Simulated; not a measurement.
# How TlBr absorbs and reflects light

What colour and refractive index does TlBr have at this level of theory?

Program: an electronic-structure code. Level of theory: DFT, PBEsol, plane-wave PAW, default files, scalar-relativistic, independent-particle optical response without local fields. Results are calculated unless marked as measured.

**1. The structure**

It takes space group Pm-3m (No. 221, cubic). The conventional cell has a = 3.980 Å, b = 3.980 Å, c = 3.980 Å, α = 90.00°, β = 90.00°, γ = 90.00°. Nearest to Tl lie 8 Br at 3.45 Å. Nearest to Br lie 8 Tl at 3.45 Å. Farther neighbours and most contacts between anions are not listed.

Structure file:

```cif
data_structure
_symmetry_space_group_name_H-M 'Pm-3m'
_symmetry_Int_Tables_number 221
_cell_length_a 3.9800
_cell_length_b 3.9800
_cell_length_c 3.9800
_cell_angle_alpha 90.000
_cell_angle_beta 90.000
_cell_angle_gamma 90.000
_cell_volume 63.04
loop_
_atom_site_label
_atom_site_type_symbol
_atom_site_symmetry_multiplicity
_atom_site_Wyckoff_symbol
_atom_site_fract_x
_atom_site_fract_y
_atom_site_fract_z
_atom_site_occupancy
Tl1 Tl 1 a 0.00000 0.00000 0.00000 1
Br1 Br 1 b 0.50000 0.50000 0.50000 1
```

**2. Ground state and bands**

The self-consistent density comes first; it also tells whether there is a gap, which decides the occupations and the need for a Drude term.

This step: DFT, PBEsol, plane-wave PAW, default files, scalar-relativistic, ground state.

input.yaml

```yaml
crystal:
  lattice:
    - [3.98, 0.0, 0.0]
    - [0.0, 3.98, 0.0]
    - [0.0, 0.0, 3.98]
  atoms:
    - { symbol: Tl, position: [0.0, 0.0, 0.0] }
    - { symbol: Br, position: [0.5, 0.5, 0.5] }
kpoints:
  mp_grid: { grid: [6, 6, 6] }
  band_path:
    path:
      - [[0.0, 0.0, 0.0], [0.0, 0.5, 0.0], [0.5, 0.5, 0.0], [0.0, 0.0, 0.0], [0.5, 0.5, 0.5], [0.0, 0.5, 0.0]]
      - [[0.5, 0.5, 0.0], [0.5, 0.5, 0.5]]
    npoints: 8
scf:
  occupations: { method: fermi_dirac, width: 0.05 }
  n_extra_bands: 6
hamiltonian:
  xc: pbesol
  pseudopotentials: { kind: paw }
output:
  forces: true
  stress: true
  populations: true
  write_bands: true
```

The run is started by

```sh
dft run input.yaml --threads 4 --pin off --max-ram 8192MiB --backend cpu --events-out ev --progress --plain --runs-dir out
```

Numbers of over 12 decimals in the logs are rounded to 6 here.

The program printed:

```text
scf.n_extra_bands = 6 over 10 filled bands (N_el = 20.0): the run solves 16 bands
Engine: dft, x86_64-unknown-linux-gnu
Pseudopotentials: kind: paw
Pseudopotential: Tl, paw, valence charge 13, recommended cutoff 420 eV (normal), Tl.paw
Pseudopotential: Br, paw, valence charge 7, recommended cutoff 420 eV (normal), Br.paw
Functional definition: PBEsol
  exchange = pbesol_x
  correlation = pbesol_c
Crystal: 2 atoms, lattice volume = 63.045 Å³
Basis set: ecut = 420 eV, 1237 PW (Γ), exchange–correlation on 54×54×54 points (8 copies of the dense FFT grid, shifted against one another)
Bands: 16, of which v1, the nominal top of the filled ones, is band 10 counted from 1 (9 counted from 0)
Symmetry: 48 space group operations
Space group: Pm-3m (ITA 221), of the structure as read, at distance tolerance 4.0e-5 Å
k-points: 20 of 216
Non-local potential: Tl, projectors of the file, l = 0: 2, l = 1: 2, l = 2: 2, l = 3: 1
Non-local potential: Br, projectors of the file, l = 0: 2, l = 1: 2, l = 2: 2
PAW form: soft (Blöchl's): semilocal exchange-correlation on the pseudo side does not see the compensation charge
PAW frozen core: Tl, regenerated for the run's functional, and the local potential with it (the file was generated under x = pbe(κ = 0.804, μ = 0.219515), c = pbe(β = 0.066725))
PAW frozen core: Br, regenerated for the run's functional, and the local potential with it (the file was generated under x = pbe(κ = 0.804, μ = 0.219515), c = pbe(β = 0.066725))
PAW one-centre angular grid: Tl, 590 points (default); XC on 64 Gauss nodes
PAW one-centre angular grid: Br, 110 points (default); XC on 64 Gauss nodes
Initial density: superposition of atomic densities (neutral atoms: chi_scale 0, normalization atom), corrected by the library's trained network
Initial wavefunctions: pseudopotential atomic-orbital guess
Functional: x = pbesol(κ = 0.804, μ = 0.123457), c = pbesol(β = 0.046)
SCF iter   1: F=—  HF=-14033.688433 eV  |F-HF|=—  |Δ(HF+E_count)|=         —  Δρ=2.26e-3  dr2=5.55e-3  ethr=1.77e-3  ⟨swp⟩=7.2  Hψ=1806  notcnv=0
preconditioner: auto → Resta (q_TF=auto, 2.253 Å⁻¹)  ε∞=3.0  [insulator: Δε(μ)=1.680 eV  Ē_g=14.642 eV  σ=0.050 eV  W_gap=1.00  n_scr=18 (ndim 8)  ℏωp=20.9 eV  f_vac=0.000  D(μ)=0.00/eV (n_scr^D=0)  ε∞_Penn≈3.0]
SCF iter   2: F=—  HF=-14033.685713 eV  |F-HF|=—  |Δ(HF+E_count)|=   2.72e-3  Δρ=1.43e-3  dr2=2.42e-3  ethr=2.77e-5  ⟨swp⟩=2.5  Hψ=674  notcnv=0  defer=4
SCF iter   3: F=—  HF=-14033.685571 eV  |F-HF|=—  |Δ(HF+E_count)|=   1.42e-4  Δρ=9.83e-4  dr2=1.04e-3  ethr=1.21e-5  ⟨swp⟩=2.0  Hψ=487  notcnv=0  defer=4
SCF iter   4: F=—  HF=-14033.685229 eV  |F-HF|=—  |Δ(HF+E_count)|=   3.41e-4  Δρ=2.26e-4  dr2=4.24e-5  ethr=5.22e-6  ⟨swp⟩=2.0  Hψ=339  notcnv=0  defer=4
SCF iter   5: F=—  HF=-14033.685204 eV  |F-HF|=—  |Δ(HF+E_count)|=   2.55e-5  Δρ=3.27e-5  dr2=7.21e-7  ethr=2.12e-7  ⟨swp⟩=2.0  Hψ=487  notcnv=0  defer=4
SCF iter   6: F=—  HF=-14033.685204 eV  |F-HF|=—  |Δ(HF+E_count)|=   4.77e-7  Δρ=1.34e-5  dr2=1.73e-7  ethr=5.00e-10  ⟨swp⟩=8.9  Hψ=1599  notcnv=0
SCF iter   7: F=-14033.685204 eV  HF=-14033.685204 eV  |F-HF|=1.50e-8  |Δ(HF+E_count)|=   3.90e-8  Δρ=4.69e-6  dr2=2.63e-8  ethr=5.00e-10  ⟨swp⟩=4.0  Hψ=980  notcnv=0
SCF 1 converged in 7 iterations: F = -14033.685204 eV  dr2 = 2.63e-8
  greatest PAW one-centre occupation: 0.966 electrons in one spin orbital (limit 2), on the Tl atom at site 0 (counted from 0), in its partial waves of l = 2
NSCF: frozen V_eff on 50 k-points
SCF converged after 7 iterations
Free energy (F): -14033.685204 eV
Harris-Foulkes:  -14033.685204 eV  (|F-HF|=1.50e-8)
Internal energy: -14033.685204 eV  (E = F + TS)
E sigma→0 (E₀):  -14033.685204 eV
Fermi energy:    5.882278 eV
--- Per-component energies (eV) ---
  E_band       = -44.083466
  E_kinetic    = 464.049074
  E_local      = -1222.640120  (includes V_loc(G=0)·N_el)
  E_nonlocal   = 390.343620
  E_hartree    = 425.785778
  E_xc         = -490.230226
  E_vxc        = -245.601833  (∫ρ·V_xc dr)
  E_paw        = -12218.173269  (= ΣΔE_a)
  E_vpaw       = -281.808591  (= ΣTr[D̂ρ^β])
  E_aug_tail   = 0.000033  (compensation charges beyond the density's cutoff)
  E_ewald      = -1382.950630
  E_core_change = 0.130535  (= ΣΔE_core)
  E_smearing   = -0.000000  (= −TS)
  E_closure    = -0.000000  (closes the sum)
  Σ components = -14033.685204   (vs F -14033.685204, Δ=0.00e0)
--- Forces (eV/Å), atoms counted from 1 ---
  atom   1  Tl    -0.00000000     0.00000000     0.00000000
  atom   2  Br     0.00000000     0.00000000     0.00000000
  max |Σ_I F_I| component: 9.70e-30 eV/Å
--- Stress (GPa, compression-positive) ---
       -1.171186       0.000000       0.000000
       -0.000000      -1.171186       0.000000
        0.000000       0.000000      -1.171186
  P = ⅓ Tr σ = -1.1712 GPa (-11.712 kbar)
--- Band table (eV; the first three rows and the last of 20) ---
  k-point 0: bands = [... 6 lower, 0.3117, 3.6989, 3.6989, 3.6989, 11.8819, 11.8819, 12.1872, 12.1872, ... 2 higher]
  k-point 1: bands = [... 6 lower, 0.0834, 3.8161, 3.8161, 3.8511, 10.1324, 11.8116, 11.8116, 12.0542, ... 2 higher]
  k-point 2: bands = [... 6 lower, -0.3598, 4.0707, 4.0707, 4.4022, 7.9615, 11.0731, 11.0731, 12.5193, ... 2 higher]
  k-point 19: bands = [... 6 lower, 2.2457, 3.0729, 3.0729, 3.0729, 7.0477, 7.0477, 7.0477, 17.6616, ... 2 higher]
--- Löwdin populations: 2 sites ---
  site symbol       q [e]
     0     Tl     12.8092
     1     Br      7.1608
  spilling = 0.001502 (of n_electrons = 20.000000)
```

Elapsed: 1 s, on 4 threads of Intel Xeon at 2.70GHz, shared host; peak memory 0.35 GiB; 2.8 s of CPU time.

This step gave:

- free energy: -14033.6852 eV
- Fermi energy: 5.882 eV
- gap by band count: 1.729 eV
- electrons: 20
- symmetry operations: 48
- pressure: -1.171 GPa
- volume: 63.04 Å³
- gap on the path: 1.729 eV
- least direct gap on the path: 1.729 eV

There is a gap, 1.73 eV on the path, so no carriers' term is needed. The cell is left with a pressure of -1.2 GPa, as it stands unrelaxed at this level.

The electronic bands at the labelled points (eV, zero at the Fermi level; v1 is the highest filled band, c1 the lowest empty one):

```tsv
point	v4	v3	v2	v1	c1	c2	c3	c4
Γ	-5.57	-2.18	-2.18	-2.18	6.00	6.00	6.30	6.30
halfway	-6.02	-1.94	-1.94	-1.81	3.12	5.56	5.56	6.38
X	-6.46	-1.67	-1.67	-0.86	0.86	4.83	4.83	7.01
halfway	-5.92	-3.00	-2.00	-1.63	2.44	4.17	5.46	7.67
M	-4.65	-3.85	-3.85	-1.59	3.93	3.93	6.47	6.67
halfway	-5.91	-3.09	-1.79	-1.24	2.65	4.50	5.56	7.65
Γ	-5.57	-2.18	-2.18	-2.18	6.00	6.00	6.30	6.30
halfway	-5.65	-2.74	-2.74	-1.45	3.50	3.50	3.96	8.99
R	-3.64	-2.81	-2.81	-2.81	1.17	1.17	1.17	11.78
halfway	-5.38	-2.97	-2.31	-2.28	2.51	2.69	4.89	8.76
X	-6.46	-1.67	-1.67	-0.86	0.86	4.83	4.83	7.01
jump to M	-4.65	-3.85	-3.85	-1.59	3.93	3.93	6.47	6.67
halfway	-4.24	-3.40	-3.40	-2.27	2.46	2.46	3.17	8.69
R	-3.64	-2.81	-2.81	-2.81	1.17	1.17	1.17	11.78
```

The electronic bands as a text plot (rows in eV, shown from -8.9 to 6.9 only):

```
    6.5 |+ ++++       ++++     ++++++                     +
    5.9 |++++        +    +++++++++++                +    +
    5.2 |+   ++   +++          +++ +++                +++  +
    4.6 | +    +++++       +++++     +++            +   ++
    3.9 |  +        +++++++           +++++       ++  ++  + +
    3.3 |   +        +    +   +         ++ ++        +     +++
    2.6 |    +      +      +++            +      +++++       ++
    1.9 |     +    +                       +++   +++  ++      ++
    1.3 |      + ++                          +++++      +      ++
    0.6 |       +                                        +
    0.0 |
   -0.7 |       **                                       *
   -1.3 |    ***  ********* ***      *****            *** *
   -2.0 |********** *      **********     *         ****** ***
   -2.6 |          *      *   **     *******************      ***
   -3.3 |           *** ** ***                   ****       ****
   -3.9 |            ******                  *****        ** ****
   -4.6 |             **                   **     **      ***
   -5.3 |            *  ***       *       *         *
   -5.9 |*****     **      ******* *******           ***
   -6.6 |     *****                                     **
   -7.2 |
   -7.9 |
   -8.5 |
         Γ      X      M          Γ            R        X|M     R
```

**3. Spectrum**

The spectrum is a sum over vertical transitions between filled and empty bands at the fixed density, so many empty bands are needed.

This step: DFT, PBEsol, plane-wave PAW, default files, scalar-relativistic, independent-particle optical response without local fields.

input.yaml, the sections that differ from step 2:

```yaml
kpoints:
  mp_grid: { grid: [6, 6, 6] }
scf:
  occupations: { method: fixed }
output:
  optics:
    e_range: [0, 14]
    de: 0.05
    sigma: 0.1
    nscf_kmesh: { grid: [6, 6, 6] }
    bands: { spectra_wanted_up_to: 14 }
# crystal, hamiltonian: as in step 2
```

The program printed:

```text
[...]
Crystal: 2 atoms, lattice volume = 63.045 Å³
Basis set: ecut = 420 eV, 1237 PW (Γ)
Bands: 14, of which v1, the nominal top of the filled ones, is band 10 counted from 1 (9 counted from 0)
Symmetry: 48 space group operations
[...]
k-points: 20 of 216
[...]
SCF iter   1: F=—  HF=-14033.688984 eV  |F-HF|=—  |Δ(HF+E_count)|=         —  Δρ=2.32e-3  dr2=5.62e-3  ethr=1.77e-3  ⟨swp⟩=4.8  Hψ=1277  notcnv=0  defer=32
[...]
SCF iter   9: F=-14033.685235 eV  HF=-14033.685235 eV  |F-HF|=1.82e-12  |Δ(HF+E_count)|=  3.64e-12  Δρ=1.05e-8  dr2=8.20e-14  ethr=1.00e-12  ⟨swp⟩=4.5  Hψ=1013  notcnv=0
SCF 1 converged in 9 iterations: F = -14033.685235 eV  dr2 = 8.20e-14
[...]
NSCF: frozen V_eff on 20 k-points
output.optics: what the bands over the 31 summed would add to eps1, eps2 and the energy-loss function is held between a lower and an upper bound (7 Lanczos steps). eps1, eps2 and their loss function (loss_summed_bands) are given on every row as the summed bands alone make them. Along an axis, on a row where the two bounds hold the loss function to about 1 % of the greater of itself and 0.5 % of |1/eps|, its cell (loss_completed) is given, with the completed eps1 and eps2 that it is formed of (a cell that is left empty reads nan in the table and null in the record). The two bounds hold it so along every axis on all 281 rows up to 14.000 eV. [rest of the remark cut]
SCF converged after 9 iterations
Free energy (F): -14033.685235 eV
[...]
Internal energy: -14033.685235 eV  (E = F + TS)
E sigma→0 (E₀):  -14033.685235 eV
Fermi energy:    5.017182 eV
[...]
--- Band table (eV; the first three rows and the last of 20) ---
  k-point 0: bands = [... 6 lower, 0.3116, 3.6987, 3.6987, 3.6987, 11.8818, 11.8818, 12.1871, 12.1871]
  k-point 1: bands = [... 6 lower, 0.0834, 3.8160, 3.8160, 3.8510, 10.1323, 11.8116, 11.8116, 12.0541]
  k-point 2: bands = [... 6 lower, -0.3598, 4.0706, 4.0706, 4.4021, 7.9614, 11.0731, 11.0731, 12.5192]
  k-point 19: bands = [... 6 lower, 2.2457, 3.0727, 3.0727, 3.0727, 7.0477, 7.0477, 7.0477, 17.6615]
```

Wall time 4.5 s (4 threads); peak memory 0.51 GiB.

Numbers from this step:

```
electronic dielectric constant ε∞, mean over x, y and z (by symmetry where fewer were run)                                                          : 6.866
absorption onset, first axis (α over 10⁴ cm⁻¹, or the direct gap if that lies higher)                                                               : 1.780 eV
main peak of Im epsilon, first axis                                                                                                                 : 4.702 eV
photocurrent from vertical transitions in a film 500 nm thick on a perfect mirror (two passes), AM1.5G, no front reflection, all carriers collected : 19.71 mA/cm²
least direct gap on the mesh                                                                                                                        : 1.729 eV
bands summed                                                                                                                                        : 31
spectra valid up to                                                                                                                                 : 24.07 eV
program's estimate of the k-sum error in Im epsilon                                                                                                 : 0.13 %
electrons in the f-sum                                                                                                                              : 15.32
```

Table of Im ε, any direction by photon energy; read off at these points:

```tsv
photon energy (eV)	Im ε, any direction
1.500	1.1e-4
1.750	0.234
2.000	0.735
2.250	0.960
2.500	1.34
2.750	2.56
3.000	3.31
3.250	3.98
3.500	4.78
3.750	6.19
4.000	8.39
4.250	10.3
4.500	12.7
4.700	15.1
4.750	14.9
5.000	13.0
5.250	8.87
5.500	7.32
5.750	7.06
6.000	4.91
6.250	4.32
6.500	5.04
6.750	4.40
7.000	3.64
7.250	3.80
7.500	2.72
7.750	1.74
8.000	1.58
8.250	2.78
8.400	3.65
8.500	3.39
8.750	2.95
9.000	2.90
9.250	3.31
9.500	3.16
9.750	2.27
10.000	1.84
10.250	1.55
10.500	1.33
10.750	1.20
11.000	1.16
11.250	1.29
11.500	1.55
11.750	1.37
12.000	1.41
12.250	1.19
12.500	1.21
12.750	1.37
13.000	1.60
13.250	1.88
13.500	2.14
13.750	1.47
14.000	1.21
```

The Re ε, any direction by photon energy:

photon energy (eV), Re ε, any direction and a bar from the least value:
```
      0.0        6.9 #####################
      0.5        6.9 #####################
      1.0        7.2 ######################
      1.5        7.8 #######################
      2.0        8.6 ##########################
      2.5        9.7 ############################
      3.0        9.9 #############################
      3.5       10.4 ##############################
      4.0       10.4 ##############################
      4.5        8.2 #########################
      5.0       -1.2 #
      5.5       -1.4 #
      6.0       -1.8 
      6.5       -0.5 ###
      7.0       -1.0 ##
      7.5       -1.4 #
      8.0        0.6 ######
      8.5        0.2 #####
      9.0        0.2 #####
      9.5       -0.9 ##
     10.0       -0.8 ##
     10.5       -0.4 ###
     11.0        0.1 #####
     11.5        0.3 #####
     12.0        0.2 #####
     12.5        0.5 ######
     13.0        0.7 ######
     13.5        0.0 ####
     14.0        0.0 ####
```

Table of refractive index n and extinction k by photon energy:

```tsv
photon energy (eV)	n	k
0.0	2.62	0
0.5	2.63	0
1.0	2.68	0
1.5	2.78	2.0e-5
2.0	2.93	0.125
2.5	3.12	0.215
3.0	3.20	0.517
3.5	3.30	0.724
4.0	3.45	1.22
4.5	3.42	1.86
5.0	2.44	2.68
5.5	1.74	2.11
6.0	1.31	1.87
6.5	1.51	1.67
7.0	1.18	1.54
7.5	0.917	1.48
8.0	1.06	0.745
8.5	1.33	1.27
9.0	1.24	1.17
9.5	1.09	1.45
10.0	0.775	1.19
10.5	0.712	0.934
11.0	0.811	0.716
11.5	0.963	0.804
12.0	0.907	0.775
12.5	0.967	0.626
13.0	1.12	0.714
13.5	1.03	1.04
14.0	0.773	0.783
```

The loss function −Im 1/ε at q → 0, any direction has structure finer than the step of the table below, so its rows give means over 0.5 eV, whole bins alone (the curve runs from 0 to 14 eV). Peaks (eV: height): 7.90: 0.646, 10.90: 0.849, 12.20: 0.775.

Loss function −Im 1/ε at q → 0, any direction against energy loss; means over each step:

```tsv
energy loss (eV)	loss function −Im 1/ε at q → 0, any direction
1.0	0
1.5	4.0e-4
2.0	0.00916
2.5	0.0159
3.0	0.0298
3.5	0.0365
4.0	0.0461
4.5	0.0559
5.0	0.0800
5.5	0.126
6.0	0.178
6.5	0.208
7.0	0.244
7.5	0.317
8.0	0.493
8.5	0.295
9.0	0.336
9.5	0.307
10.0	0.459
10.5	0.698
11.0	0.816
11.5	0.648
12.0	0.711
12.5	0.672
13.0	0.513
13.5	0.505
```

The reflectivity at normal incidence, any direction has structure finer than the step of the table below, so its rows give means over 0.5 eV, whole bins alone (the curve runs from 0 to 14 eV). Peaks (eV: height): 5.05: 48.9, 7.40: 38.0, 9.65: 34.6, 13.65: 22.7.

Table of reflectivity at normal incidence, any direction by photon energy; means over each step:

photon energy (eV), reflectivity at normal incidence, any direction (%) and a bar from the least value:
```
      0.5       20.2 #########
      1.0       20.9 #########
      1.5       22.4 ##########
      2.0       24.3 ############
      2.5       26.6 ##############
      3.0       28.5 ###############
      3.5       30.8 #################
      4.0       35.2 ####################
      4.5       41.0 #########################
      5.0       47.4 ##############################
      5.5       42.8 ##########################
      6.0       40.2 ########################
      6.5       33.8 ###################
      7.0       34.4 ####################
      7.5       36.4 #####################
      8.0       16.2 #####
      8.5       22.5 ##########
      9.0       22.7 ###########
      9.5       31.4 #################
     10.0       31.9 ##################
     10.5       24.9 ############
     11.0       14.5 ####
     11.5       13.2 ###
     12.0       13.2 ###
     12.5        9.3 
     13.0       10.5 #
     13.5       19.2 ########
```

At chosen wavelengths:

```tsv
wavelength (nm)	n	k	R (%)	1/α
1064	2.71	0.000	21.2	over 1 mm
800	2.80	0.000	22.5	299 µm
633	2.93	0.117	24.2	429 nm
365	3.27	0.677	30.0	43 nm
308	3.44	1.241	35.3	20 nm
248	2.44	2.675	48.6	7.4 nm
193	1.50	1.587	31.6	9.7 nm
```

Through 1 µm of it, D65 light comes out orange, dark (x = 0.572, y = 0.419; 2 % transmitted). A larger true gap would move the edge to shorter wavelengths and change the colour.

The f-sum over the summed bands holds 15.3 of the cell's 20 electrons outside the frozen cores, 2 of which lie in bands more than 12 eV below the Fermi level, whose transitions come at higher energies. Up to 14 eV the strength has a mean oscillator energy of 5.8 eV, close to the main peak.

**4. Results**

* gap on the path: 1.73 eV
* least direct gap on the path: 1.73 eV
* electronic dielectric constant ε∞, mean over x, y and z (by symmetry where fewer were run) (independent particles): 6.87
* absorption onset, first axis (α over 10⁴ cm⁻¹, or the direct gap if that lies higher): 1.78 eV
* main peak of Im epsilon, first axis: 4.70 eV
* photocurrent from vertical transitions in a film 500 nm thick on a perfect mirror (two passes), AM1.5G, no front reflection, all carriers collected: 19.7 mA/cm²

In words: At this level (PBEsol, independent particles) TlBr has ε∞ = 6.87 and n = 2.66 at 1550 nm; absorption sets in near 1.8 eV, and Im ε peaks at 4.7 eV. The gap on the path is direct, 1.73 eV. The absorption coefficient passes 10⁴ cm⁻¹ at 1.78 eV, inside the visible range. Distinct maxima of Im ε, read by a parabola through the highest points, lie at 4.70 eV (15), 6.53 eV (5.1), 8.41 eV (3.7) and 9.35 eV (3.5). The f-sum over the summed bands holds 15.3 of the cell's 20 electrons outside the frozen cores, 2 of which lie in bands more than 12 eV below the Fermi level, whose transitions come at higher energies. Up to 14 eV the strength has a mean oscillator energy of 5.8 eV, close to the main peak. Through 1 µm of it, D65 light comes out orange, dark (x = 0.572, y = 0.419; 2 % transmitted). A larger true gap would move the edge to shorter wavelengths and change the colour. Excitons and phonon-assisted transitions are missing, and so are local fields; PBEsol gaps are as a rule too small, which pulls the onset down and ε∞ up, while the missing spin-orbit coupling works the other way with such heavy atoms. In the base run ε includes the program's bounded estimate of what the bands above those summed add. Spin-orbit coupling is left out although heavy atoms are present.

[Logs are printed without paths, hosts, clocks, repeated set-up lines and the standing remarks that a program may print on its own settings, such as how far it seeks lower states.]

[Hosts, paths, dates, database ids (printed as entryN), source tags and the programs' standing remarks are cut or masked in the printed files.]
